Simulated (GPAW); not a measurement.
# Second-order optical response of CuI (Marshite)

Aim: the second-order susceptibility of CuI (Marshite), which has no centre of inversion. The cell comes from an older database entry, whose edges can differ from later determinations, mostly by under a per cent.

Program: GPAW 26.7.0. Level of theory: DFT, PBE, plane-wave PAW (GPAW data sets), scalar-relativistic, independent-particle second-harmonic generation. Results are calculated unless marked as measured.

Most raw output is cut from this account.

The database entry behind the starting cell differs from later determinations by our own check (about 0.15 % long (mineral sample)), so it need not match the best structure at ambient conditions.

## Step 1: The starting structure

It takes space group F-43m (No. 216, cubic). The conventional cell has a = 6.063 Å, b = 6.063 Å, c = 6.063 Å, α = 90.00°, β = 90.00°, γ = 90.00°. I has 4 Cu at 2.63 Å nearest. Nearest to Cu lie 4 I at 2.63 Å. Farther neighbours and most contacts between anions are not listed.

## Step 2: Ground state

The self-consistent density comes first; it also tells whether there is a gap, which decides the occupations and the need for a Drude term.

This step: DFT, PBE, plane-wave PAW (GPAW data sets), scalar-relativistic, ground state (GPAW 26.7.0).

gs.py reads:

```python
from ase import Atoms
from ase.dft.bandgap import bandgap
from gpaw import GPAW, PW, FermiDirac

atoms = Atoms(['I', 'Cu'],
              cell=[[0.000000000000, 3.031500000000, 3.031500000000],
                    [3.031500000000, 0.000000000000, 3.031500000000],
                    [3.031500000000, 3.031500000000, 0.000000000000]],
              scaled_positions=[[0.000000000000, 0.000000000000, 0.000000000000],
                                [0.750000000000, 0.750000000000, 0.750000000000]],
              pbc=[True, True, True])
atoms.calc = GPAW(mode=PW(500), xc='PBE', kpts={'size': (6, 6, 6), 'gamma': True},
                  occupations=FermiDirac(0.05), maxiter=150, txt='gs.txt')
print('energy (eV)', atoms.get_potential_energy())
print('Fermi level (eV)', atoms.calc.get_fermi_level())
print('valence electrons', atoms.calc.get_number_of_electrons())
print('gap (eV)', bandgap(atoms.calc, output=None)[0])
print('direct gap (eV)', bandgap(atoms.calc, direct=True, output=None)[0])
atoms.calc.write('gs.gpw')
```

Started as:

```sh
> OMP_NUM_THREADS=1 python gs.py
```

Run time: 7.3 s. Hardware: 1 thread of Arm Neoverse V1, shared host; peak memory 0.14 GiB.

Numbers from this step:

| Property | Result |
| --- | --- |
| energy | -5.441 eV |
| Fermi energy | 5.073 eV |
| gap on the k-mesh | 1.137 eV |
| direct gap on the mesh | 1.137 eV |
| electrons | 18 |

There is a gap, 1.14 eV on this mesh (points off the mesh can give less).

## Step 3: Momentum matrix elements

First the matrix elements, on the mesh without point-group folding.

This step: DFT, PBE, plane-wave PAW (GPAW data sets), scalar-relativistic, bands at fixed density, momentum matrix elements (GPAW 26.7.0).

nlo.py reads:

```python
from ase.dft.bandgap import bandgap
from gpaw import GPAW, FermiDirac
from gpaw.nlopt.matrixel import make_nlodata

calc = GPAW('gs.gpw').fixed_density(kpts={'size': (10, 10, 10), 'gamma': False}, nbands=27, convergence={'bands': 21},
                                    occupations=FermiDirac(0.001), symmetry={'point_group': False, 'time_reversal': True}, txt='nlo.txt')
print('gap (eV)', bandgap(calc, output=None)[0])
print('direct gap (eV)', bandgap(calc, direct=True, output=None)[0])
print('top band over the Fermi level (eV)', min(calc.get_eigenvalues(kpt=k)[20] for k in range(len(calc.get_ibz_k_points()))) - calc.get_fermi_level())
calc.write('nlo.gpw', mode='all')
make_nlodata('nlo.gpw', ni=0, nf=21).write('mml.npz')
```

Started as:

```sh
> OMP_NUM_THREADS=1 python nlo.py
```

It took 5.5 min on 1 thread; peak memory 0.68 GiB.

Read-outs, printed or worked out from the files:

```
direct gap on the mesh : 1.330 eV
```

## Step 4: Second-harmonic generation

The second-order response, which needs sums over three bands.

This step: DFT, PBE, plane-wave PAW (GPAW data sets), scalar-relativistic, independent-particle second-harmonic generation (GPAW 26.7.0).

shg.py reads:

```python
import numpy as np
from gpaw.mpi import world
from gpaw.nlopt.basic import NLOData
from gpaw.nlopt.shg import get_shg

nlodata = NLOData.load('mml.npz', comm=world)
w = np.linspace(0.05, 6, 121)
for pol in ['xyz']:
    x = get_shg(nlodata, freqs=w, eta=0.05, pol=pol, eshift=0, gauge='lg', out_name=f'shg_{pol}.npy')
    np.savetxt(f'shg_{pol}.txt', np.c_[w, x[1].real * 1e12, x[1].imag * 1e12], fmt='%.5g', header='eV, Re and Im chi(2) in pm/V')
```

Started as:

```sh
> OMP_NUM_THREADS=1 python shg.py
```

Wall time 30 s (1 thread); peak memory 0.1 GiB.

This step gave:

| Quantity | Value |
| --- | --- |
| largest chi(2) component at low energy | 35.00 pm/V |
| largest chi(2) at a resonance | 754.3 pm/V |

Table of |χ(2)(−2ω;ω,ω)|, xyz by pump photon energy:

```csv
pump photon energy (eV),"|χ(2)(−2ω;ω,ω)|, xyz (pm/V)"
0.25,37.4
0.50,49.1
0.75,52.2
1.00,57.5
1.25,107
1.50,152
1.75,135
2.00,169
2.25,210
2.50,210
2.75,105
3.00,488
3.25,185
3.50,235
3.75,110
4.00,168
4.25,147
4.50,34.2
4.75,15.5
5.00,22.4
5.25,13.1
5.50,18.1
5.75,43.5
6.00,42.0
```

## Step 5: Shift current

Without inversion, absorption moves charge within the cell, which gives a direct current under uniform light.

This step: DFT, PBE, plane-wave PAW (GPAW data sets), scalar-relativistic, independent-particle shift current (GPAW 26.7.0).

shift.py reads:

```python
import numpy as np
from gpaw.mpi import world
from gpaw.nlopt.basic import NLOData
from gpaw.nlopt.shift import get_shift

nlodata = NLOData.load('mml.npz', comm=world)
w = np.linspace(0.0, 8, 121)
for pol in ['xyz']:
    x = get_shift(nlodata, freqs=w, eta=0.2, pol=pol, eshift=0, Etol=0.01, out_name=f'shift_{pol}.npy')
    np.savetxt(f'shift_{pol}.txt', np.c_[w, x[1].real * 1e6], fmt='%.5g', header='eV, sigma in uA/V^2')
```

Started as:

```sh
> OMP_NUM_THREADS=1 python shift.py
```

The job ended after 1.8 s (1 thread; peak memory 0.1 GiB).

Numbers from this step:

```
largest shift conductivity in size : 22.94 uA/V²
```

The shift-current conductivity, xyz by photon energy:

```csv
photon energy (eV),"shift-current conductivity, xyz (uA/V²)"
0.0,0
0.5,-0.125
1.0,-0.362
1.5,-1.06
2.0,-2.15
2.5,-4.29
3.0,-6.59
3.5,-6.42
4.0,-7.11
4.5,-12.5
5.0,-5.09
5.5,-5.07
6.0,-12.9
6.5,-17.8
7.0,-22.8
7.5,-15.0
8.0,-8.94
```

## Step 6: Results

- largest chi(2) component at low energy (second-harmonic generation, xyz): 35.0 pm/V
- largest shift conductivity in size (shift current): 22.9 uA/V²

What this shows: The largest component at low energy is 35.0 pm/V; the highest resonance of the components run reaches 754 pm/V on the program's fine grid, a height that hangs on mesh and broadening. Heights and fine structure depend on the k-mesh and the broadening typed. These are independent-particle sums without local fields or excitons, and a gap that is too small makes χ(2) too large. Spin-orbit coupling is left out although heavy atoms are present.

[Machine, clock and banner lines and Python warnings are left out of the logs.]

[Logs are printed without paths, hosts, clocks, repeated set-up lines and the standing remarks that a program may print on its own settings, such as how far it seeks lower states.]

[Hosts, paths, dates, database ids (printed as entryN), source tags and the programs' standing remarks are cut or masked in the printed files.]
